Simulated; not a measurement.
# CdI2 (model structure): what the settings do to the optical spectrum

Settings are changed, step by step, from a base run on CdI2 (model structure). The cell was made here by substitution or stacking, whether or not such a phase is known.

Method: DFT, PBE, plane-wave PAW, default files, scalar-relativistic, independent-particle optical response without local fields.

## 1. The structure

The cell holds 3 atoms: 2 I and 1 Cd. Its edges and angles: a = 4.302 Å, b = 4.302 Å, c = 30.578 Å, α = 90.0°, β = 90.0°, γ = 60.0°. All Br replaced by I in a single layer of CdBr2. Vacuum lies along c. The height across the vacuum is the one that the program set for its solve, not the one typed.

## 2. Relaxation

The structure was built or cut out here, so it is relaxed before any spectrum is computed.

This step: DFT, PBE, plane-wave PAW, default files, scalar-relativistic, relaxation.

The input, input.yaml:

```yaml
crystal:
  lattice:
    - [4.30179688, 0.0, 0.0]
    - [2.15089844, 3.72546537, 0.0]
    - [0.0, 0.0, 19.11166667]
  atoms:
    - { symbol: I, position: [0.0, 0.0, 0.58865788] }
    - { symbol: I, position: [0.33333333, 0.33333333, 0.41134212] }
    - { symbol: Cd, position: [0.66666667, 0.66666667, 0.5] }
  periodic: [true, true, false]
kpoints:
  mp_grid: { grid: [7, 7, 1] }
scf:
  occupations: { method: fermi_dirac, width: 0.05 }
hamiltonian:
  xc: pbe
  pseudopotentials: { kind: paw }
output:
  forces: true
  stress: true
relax:
  f_tol: 0.02
  max_steps: 50
  cell: {}
```

The run is started by

```bash
$ dft run input.yaml --threads 4 --pin off --max-ram 8192MiB --backend cpu --events-out ev --progress --plain --runs-dir out
```

Numbers of over 12 decimals in the logs are rounded to 6 here.

Log:

```text
[...]
F+E_penalty+E_count = -23282.03936341 eV   max|allowed force component| = 2.642e-3 eV/Å   (the final SCF, on the basis selected at the relaxed cell)
  cell:  # Å, volume = 495.9724 Å³
    - [4.327746, 0, 0]
    - [2.163873, 3.747938, 0]
    - [0, 0, 30.577599]
  atoms:
    - { symbol: I, position: [0, 0, 0.368722] }
    - { symbol: I, position: [0.333333, 0.333333, 0.256300] }
    - { symbol: Cd, position: [0.666667, 0.666667, 0.312511] }
[key lines of the parts left out:]
SCF converged after 7 iterations
Free energy (F): -23282.039363 eV
Fermi energy:    -5.119917 eV
P = ½ c Tr σ = 0.0079 N/m
```

Wall time 11 s (4 threads of Intel Xeon 6975P-C (Granite Rapids), shared host); peak memory 0.9 GiB.

With the open boundary the program solves in a cell lengthened to 30.6 Å along the normal; volumes below are of that cell.

Step by step:

| step | energy less that of the first step (eV) | largest force component (eV/Å) | volume (Å³) |
| --- | --- | --- | --- |
| 1 | 0.0000 | 0.1705 | 490.04 |
| 2 | -0.0043 | 0.0986 | 491.07 |
| 3 | -0.0069 | 0.0051 | 492.84 |
| 4 | -0.0071 | 0.0047 | 494.39 |
| 5 | -0.0071 | 0.0027 | 495.97 |
| 6* | -0.0073 | 0.0026 | 495.97 |

Relaxation steps marked * repeat the geometry before them on a plane-wave basis chosen anew for their cell, so energy and pressure can jump there.

The run keeps the 12 symmetry operations that it works with, so distortions that break them were not tested.

| cell as run | before | after | change |
| --- | --- | --- | --- |
| a (Å) | 4.302 | 4.328 | +0.6 % |
| b (Å) | 4.302 | 4.328 | +0.6 % |

The atoms that moved most (Å, along periodic axes as changes of fractional coordinates times the final cell, across vacuum about the mean position):

```csv
atom,dx,dy,dz,length
I1,0.000,0.000,0.024,0.024
I2,0.000,0.000,-0.024,0.024
```

The relaxed structure:

```
I Cd
1.0
     4.32775    0.00000    0.00000
     2.16387    3.74794    0.00000
     0.00000    0.00000   30.57760
I Cd
2 1
Direct
  0.00000 0.00000 0.36872
  0.33333 0.33333 0.25630
  0.66667 0.66667 0.31251
```

The relaxation ends with a largest force component of 0.0026 eV/Å.

## 3. Spectrum

The spectrum is a sum over vertical transitions between filled and empty bands at the fixed density, so many empty bands are needed.

This step: DFT, PBE, plane-wave PAW, default files, scalar-relativistic, independent-particle optical response without local fields.

The input, input.yaml:

```yaml
crystal:
  lattice:
    - [4.327745604, 0.0, 0.0]
    - [2.163872802, 3.7479376342, 0.0]
    - [0.0, 0.0, 18.44]
  atoms:
    - { symbol: I, position: [0.0, 0.0, 0.593210603] }
    - { symbol: I, position: [0.3333333333, 0.3333333333, 0.406789397] }
    - { symbol: Cd, position: [0.6666666667, 0.6666666667, 0.5] }
kpoints:
  mp_grid: { grid: [7, 7, 1] }
scf:
  occupations: { method: fixed }
hamiltonian:
  xc: pbe
  pseudopotentials: { kind: paw }
output:
  optics:
    e_range: [0, 12]
    de: 0.05
    sigma: 0.15
    nscf_kmesh: { grid: [12, 12, 1] }
    bands: { spectra_wanted_up_to: 12 }
```

Log:

```text
[...]
Crystal: 3 atoms, lattice volume = 299.099 Å³
Basis set: ecut = 420 eV, 5899 PW (Γ)
Bands: 33, of which v1, the nominal top of the filled ones, is band 27 counted from 1 (26 counted from 0)
[...]
k-points: 8 of 49
[...]
SCF 1 converged in 9 iterations: F = -23282.039394 eV  dr2 = 8.40e-13
[...]
SCF converged after 9 iterations
Free energy (F): -23282.039394 eV
[...]
Fermi energy:    -1.941288 eV
[...]
(head of the table of spectra)
# eps_inf(xx yy zz) = 2.828277 2.828277 2.569168
# eps_inf_bands = all
# eps_inf_summed_bands(xx yy zz) = 2.770617 2.770617 2.511398
# eps_inf_completed(xx yy zz) = 2.828277 2.828277 2.569168
# k_sum = mesh_cells
# eps2_relative_error = 0.0011
# eps_inf_relative_error = 0.0039
# f_sum_n_eff(xx yy zz) = 19.953012 19.953012 19.903503 of n_electrons = 54.000000
# f_sum_n_eff_momentum_only(xx yy zz) = 14.448038 14.448038 14.365769
# n_bands = 67
# n_bands_set_by = photon_energy
# valid_up_to_ev = 17.008591
# evaluated_top_ev = 121.050000
# all_electron_strengths = true
# band_completion = completed
# lanczos_steps = 8
# wanted_up_to_ev = 12.000000
# change_inside_cells = 0.0004 (estimated)
```

Wall time 16 s (4 threads); peak memory 1.3 GiB; 58 s of CPU time.

This step gave:

- static polarisability along x: 2.683 Å
- onset (0.5 % absorbance, or the direct gap if higher): 2.877 eV
- strongest absorbance peak: 5.353 eV
- peak absorbance: 19.59 %
- least direct gap on the mesh: 2.661 eV
- bands summed: 67
- spectra valid up to: 17.01 eV
- program's estimate of the k-sum error in Im epsilon: 0.11 %
- electrons in the f-sum: 19.95

The absorbance of the free sheet, E ∥ x or y has structure finer than the step of the table below, so its rows give means over 0.25 eV, whole bins alone (the curve runs from 0 to 12 eV). Peaks (eV: height): 3.950: 15.0, 5.350: 19.6, 6.650: 16.2, 7.250: 13.5, 8.200: 13.8.

The absorbance of the free sheet, E ∥ x or y by photon energy; means over each step:

```
photon energy (eV)  absorbance of the free sheet, E ∥ x or y (%)
              2.25                                             0
              2.50                                       0.00517
              2.75                                         0.171
              3.00                                          1.53
              3.25                                          3.50
              3.50                                          4.90
              3.75                                          10.2
              4.00                                          13.7
              4.25                                          7.98
              4.50                                          6.78
              4.75                                          7.83
              5.00                                          9.91
              5.25                                          17.0
              5.50                                          15.4
              5.75                                          9.54
              6.00                                          7.95
              6.25                                          9.66
              6.50                                          14.5
              6.75                                          14.4
              7.00                                          11.0
              7.25                                          13.1
              7.50                                          11.3
              7.75                                          10.0
              8.00                                          11.2
              8.25                                          12.8
              8.50                                          10.1
              8.75                                          9.47
              9.00                                          8.36
              9.25                                          7.16
              9.50                                          6.44
              9.75                                          6.61
             10.00                                          6.16
             10.25                                          6.14
             10.50                                          6.56
             10.75                                          5.55
             11.00                                          5.16
             11.25                                          4.73
             11.50                                          4.31
             11.75                                          4.05
```

## 4. Coarser mesh, 6×6×1

A change of the response mesh tests the sum over the zone.

input.yaml, as its differences from that of step 3:

```diff
@@ -21,3 +21,3 @@
     sigma: 0.15
-    nscf_kmesh: { grid: [12, 12, 1] }
+    nscf_kmesh: { grid: [6, 6, 1] }
     bands: { spectra_wanted_up_to: 12 }
```

Log:

```text
[...]
Crystal: 3 atoms, lattice volume = 299.099 Å³
Basis set: ecut = 420 eV, 5899 PW (Γ)
Bands: 33, of which v1, the nominal top of the filled ones, is band 27 counted from 1 (26 counted from 0)
[...]
k-points: 8 of 49
[...]
SCF 1 converged in 9 iterations: F = -23282.039394 eV  dr2 = 8.40e-13
[...]
SCF converged after 9 iterations
Free energy (F): -23282.039394 eV
[...]
Fermi energy:    -1.941288 eV
[...]
(head of the table of spectra)
# eps_inf(xx yy zz) = 2.828671 2.828671 2.569214
# eps_inf_bands = all
# eps_inf_summed_bands(xx yy zz) = 2.770943 2.770943 2.511535
# eps_inf_completed(xx yy zz) = 2.828671 2.828671 2.569214
# k_sum = mesh_cells
# eps2_relative_error = 0.0015
# eps_inf_relative_error = 0.0040
# f_sum_n_eff(xx yy zz) = 19.969151 19.969151 19.910905 of n_electrons = 54.000000
# f_sum_n_eff_momentum_only(xx yy zz) = 14.448527 14.448527 14.367490
# n_bands = 67
# n_bands_set_by = photon_energy
# valid_up_to_ev = 17.008887
# evaluated_top_ev = 121.000000
# all_electron_strengths = true
# band_completion = completed
# lanczos_steps = 8
# wanted_up_to_ev = 12.000000
# change_inside_cells = 0.0006 (estimated)
```

The job ended after 10 s (4 threads; peak memory 1 GiB).

This step gave:

```
program's estimate of the k-sum error in Im epsilon : 0.15 %
electrons in the f-sum                              : 19.97
```

The absorbance of the free sheet has structure finer than the step of the table below, so its rows give means over 0.5 eV, whole bins alone (the curve runs from 0 to 12 eV). Peaks (eV: height): base run 3.95: 15.0, 5.35: 19.6, 6.65: 16.2, 7.25: 13.5, 8.20: 13.8; coarser mesh, 6×6×1 3.95: 15.0, 5.35: 19.6, 6.65: 16.2, 7.25: 13.5, 8.20: 13.8.

The runs together. Absorbance of the free sheet against photon energy; means over each step:

```
photon energy (eV)  base run (%)  coarser mesh, 6×6×1 (%)
               2.0             0                        0
               2.5        0.0177                   0.0177
               3.0          1.64                     1.64
               3.5          5.44                     5.44
               4.0          12.2                     12.2
               4.5          7.03                     7.03
               5.0          10.7                     10.7
               5.5          14.9                     14.9
               6.0          8.32                     8.32
               6.5          13.9                     13.9
               7.0          12.0                     12.0
               7.5          11.5                     11.5
               8.0          11.5                     11.5
               8.5          10.5                     10.5
               9.0          8.35                     8.35
               9.5          6.56                     6.56
              10.0          6.26                     6.26
              10.5          6.34                     6.35
              11.0          5.11                     5.12
              11.5          4.33                     4.34
```

The static polarisability stays at 2.68 Å, the least direct gap stays at 2.66 eV, the onset stays at 2.88 eV and the strongest peak stays at 5.35 eV, in 63 % of the base run's time.

## 5. Functional LDA

Another local or semilocal functional on the same cell shows how much of the result is the choice of functional.

This step: DFT, LDA, plane-wave PAW, default files, scalar-relativistic, independent-particle optical response without local fields.

input.yaml, as its differences from that of step 4:

```diff
@@ -14,3 +14,3 @@
 hamiltonian:
-  xc: pbe
+  xc: lda
   pseudopotentials: { kind: paw }
@@ -21,3 +21,3 @@
     sigma: 0.15
-    nscf_kmesh: { grid: [6, 6, 1] }
+    nscf_kmesh: { grid: [12, 12, 1] }
     bands: { spectra_wanted_up_to: 12 }
```

Log:

```text
[...]
Crystal: 3 atoms, lattice volume = 299.099 Å³
Basis set: ecut = 420 eV, 5899 PW (Γ)
Bands: 33, of which v1, the nominal top of the filled ones, is band 27 counted from 1 (26 counted from 0)
[...]
k-points: 8 of 49
[...]
SCF 1 converged in 9 iterations: F = -22830.987361 eV  dr2 = 9.98e-12
[...]
SCF converged after 9 iterations
Free energy (F): -22830.987361 eV
[...]
Fermi energy:    -2.164316 eV
[...]
(head of the table of spectra)
# eps_inf(xx yy zz) = 2.951571 2.951571 2.632466
# eps_inf_bands = all
# eps_inf_summed_bands(xx yy zz) = 2.893730 2.893730 2.574476
# eps_inf_completed(xx yy zz) = 2.951571 2.951571 2.632466
# k_sum = mesh_cells
# eps2_relative_error = 0.0012
# eps_inf_relative_error = 0.0039
# f_sum_n_eff(xx yy zz) = 20.037760 20.037760 19.993333 of n_electrons = 54.000000
# f_sum_n_eff_momentum_only(xx yy zz) = 14.496665 14.496665 14.410628
# n_bands = 67
# n_bands_set_by = photon_energy
# valid_up_to_ev = 17.063697
# evaluated_top_ev = 120.850000
# all_electron_strengths = true
# band_completion = completed
# lanczos_steps = 8
# wanted_up_to_ev = 12.000000
# change_inside_cells = 0.0004 (estimated)
```

Wall time 20 s (4 threads); peak memory 1.3 GiB.

Numbers from this step:

```
static polarisability along x                         : 2.864 Å
onset (0.5 % absorbance, or the direct gap if higher) : 2.680 eV
strongest absorbance peak                             : 5.198 eV
peak absorbance                                       : 20.51 %
least direct gap on the mesh                          : 2.492 eV
spectra valid up to                                   : 17.06 eV
program's estimate of the k-sum error in Im epsilon   : 0.12 %
electrons in the f-sum                                : 20.04
```

The absorbance of the free sheet has structure finer than the step of the table below, so its rows give means over 0.25 eV, whole bins alone (the curve runs from 0 to 12 eV). Peaks (eV: height): base run 3.950: 15.0, 5.350: 19.6, 6.650: 16.2, 7.250: 13.5, 8.200: 13.8; functional LDA 3.800: 15.1, 5.200: 20.5, 6.550: 15.9, 7.150: 13.2, 8.150: 13.3.

The runs together. Table of absorbance of the free sheet by photon energy; means over each step:

```csv
photon energy (eV),base run (%),functional LDA (%)
2.25,0,0.00142
2.50,0.00517,0.0903
2.75,0.171,1.09
3.00,1.53,3.18
3.25,3.50,4.22
3.50,4.90,7.52
3.75,10.2,13.8
4.00,13.7,10.3
4.25,7.98,6.98
4.50,6.78,7.64
4.75,7.83,8.50
5.00,9.91,14.4
5.25,17.0,18.6
5.50,15.4,10.9
5.75,9.54,8.51
6.00,7.95,8.19
6.25,9.66,10.6
6.50,14.5,15.2
6.75,14.4,12.4
7.00,11.0,12.1
7.25,13.1,12.2
7.50,11.3,9.69
7.75,10.0,10.0
8.00,11.2,12.0
8.25,12.8,11.6
8.50,10.1,9.36
8.75,9.47,9.10
9.00,8.36,7.57
9.25,7.16,6.95
9.50,6.44,6.36
9.75,6.61,6.67
10.00,6.16,5.59
10.25,6.14,5.74
10.50,6.56,6.16
10.75,5.55,5.47
11.00,5.16,4.81
11.25,4.73,4.42
11.50,4.31,4.26
11.75,4.05,3.94
```

The static polarisability goes from 2.68 to 2.86 Å, the least direct gap goes from 2.66 to 2.49 eV, the onset goes from 2.88 to 2.68 eV and the strongest peak goes from 5.35 to 5.20 eV, at 1.3 times the base run's time.

## 6. Runs side by side

Times are for 4 threads of Intel Xeon 6975P-C (Granite Rapids), shared host. Results by setting:

| no. | run | static polarisability along x (Å) | onset (0.5 % absorbance, or the direct gap if higher) (eV) | least direct gap on the mesh (eV) | strongest absorbance peak (eV) | time | memory (GiB) |
| --- | --- | --- | --- | --- | --- | --- | --- |
| 1 | spectrum | 2.683 | 2.877 | 2.661 | 5.353 | 16 s | 1.3 |
| 2 | coarser mesh, 6×6×1 | 2.683 | 2.877 | 2.661 | 5.353 | 10 s | 1.0 |
| 3 | functional LDA | 2.864 | 2.680 | 2.492 | 5.198 | 20 s | 1.3 |

## 7. Summary of results

```json
{"static polarisability along x": "2.68 Å", "onset (0.5 % absorbance, or the direct gap if higher)": "2.88 eV", "strongest absorbance peak": "5.35 eV", "peak absorbance": "19.6 %"}
```

In words: The static polarisability moves most in “functional LDA” (+7 %). It changes by under 1 % in “coarser mesh, 6×6×1”. In the base run the highest peak of the absorbance is 19.6 % of normally incident light, at 5.35 eV (E ∥ x, up to 12 eV). Across the runs of step 6 the static polarisability along x runs from 2.68 Å (spectrum) to 2.86 Å (functional LDA), while the wall time spans a factor of 2.0. Excitons and phonon-assisted transitions are missing, and so are local fields; PBE gaps are as a rule too small, which pulls the onset down and the polarisability up. In the base run ε includes the program's bounded estimate of what the bands above those summed add. Spin-orbit coupling is left out although heavy atoms are present. In the base run the cell is 18.4 Å high, and the in-plane polarisability is (ε − 1) times that height over 4π; a run in another cell uses its own height.

[Logs are printed without paths, hosts, clocks, repeated set-up lines and the standing remarks that a program may print on its own settings, such as how far it seeks lower states.]

[Hosts, paths, dates, database ids (printed as entryN), source tags and the programs' standing remarks are cut or masked in the printed files.]
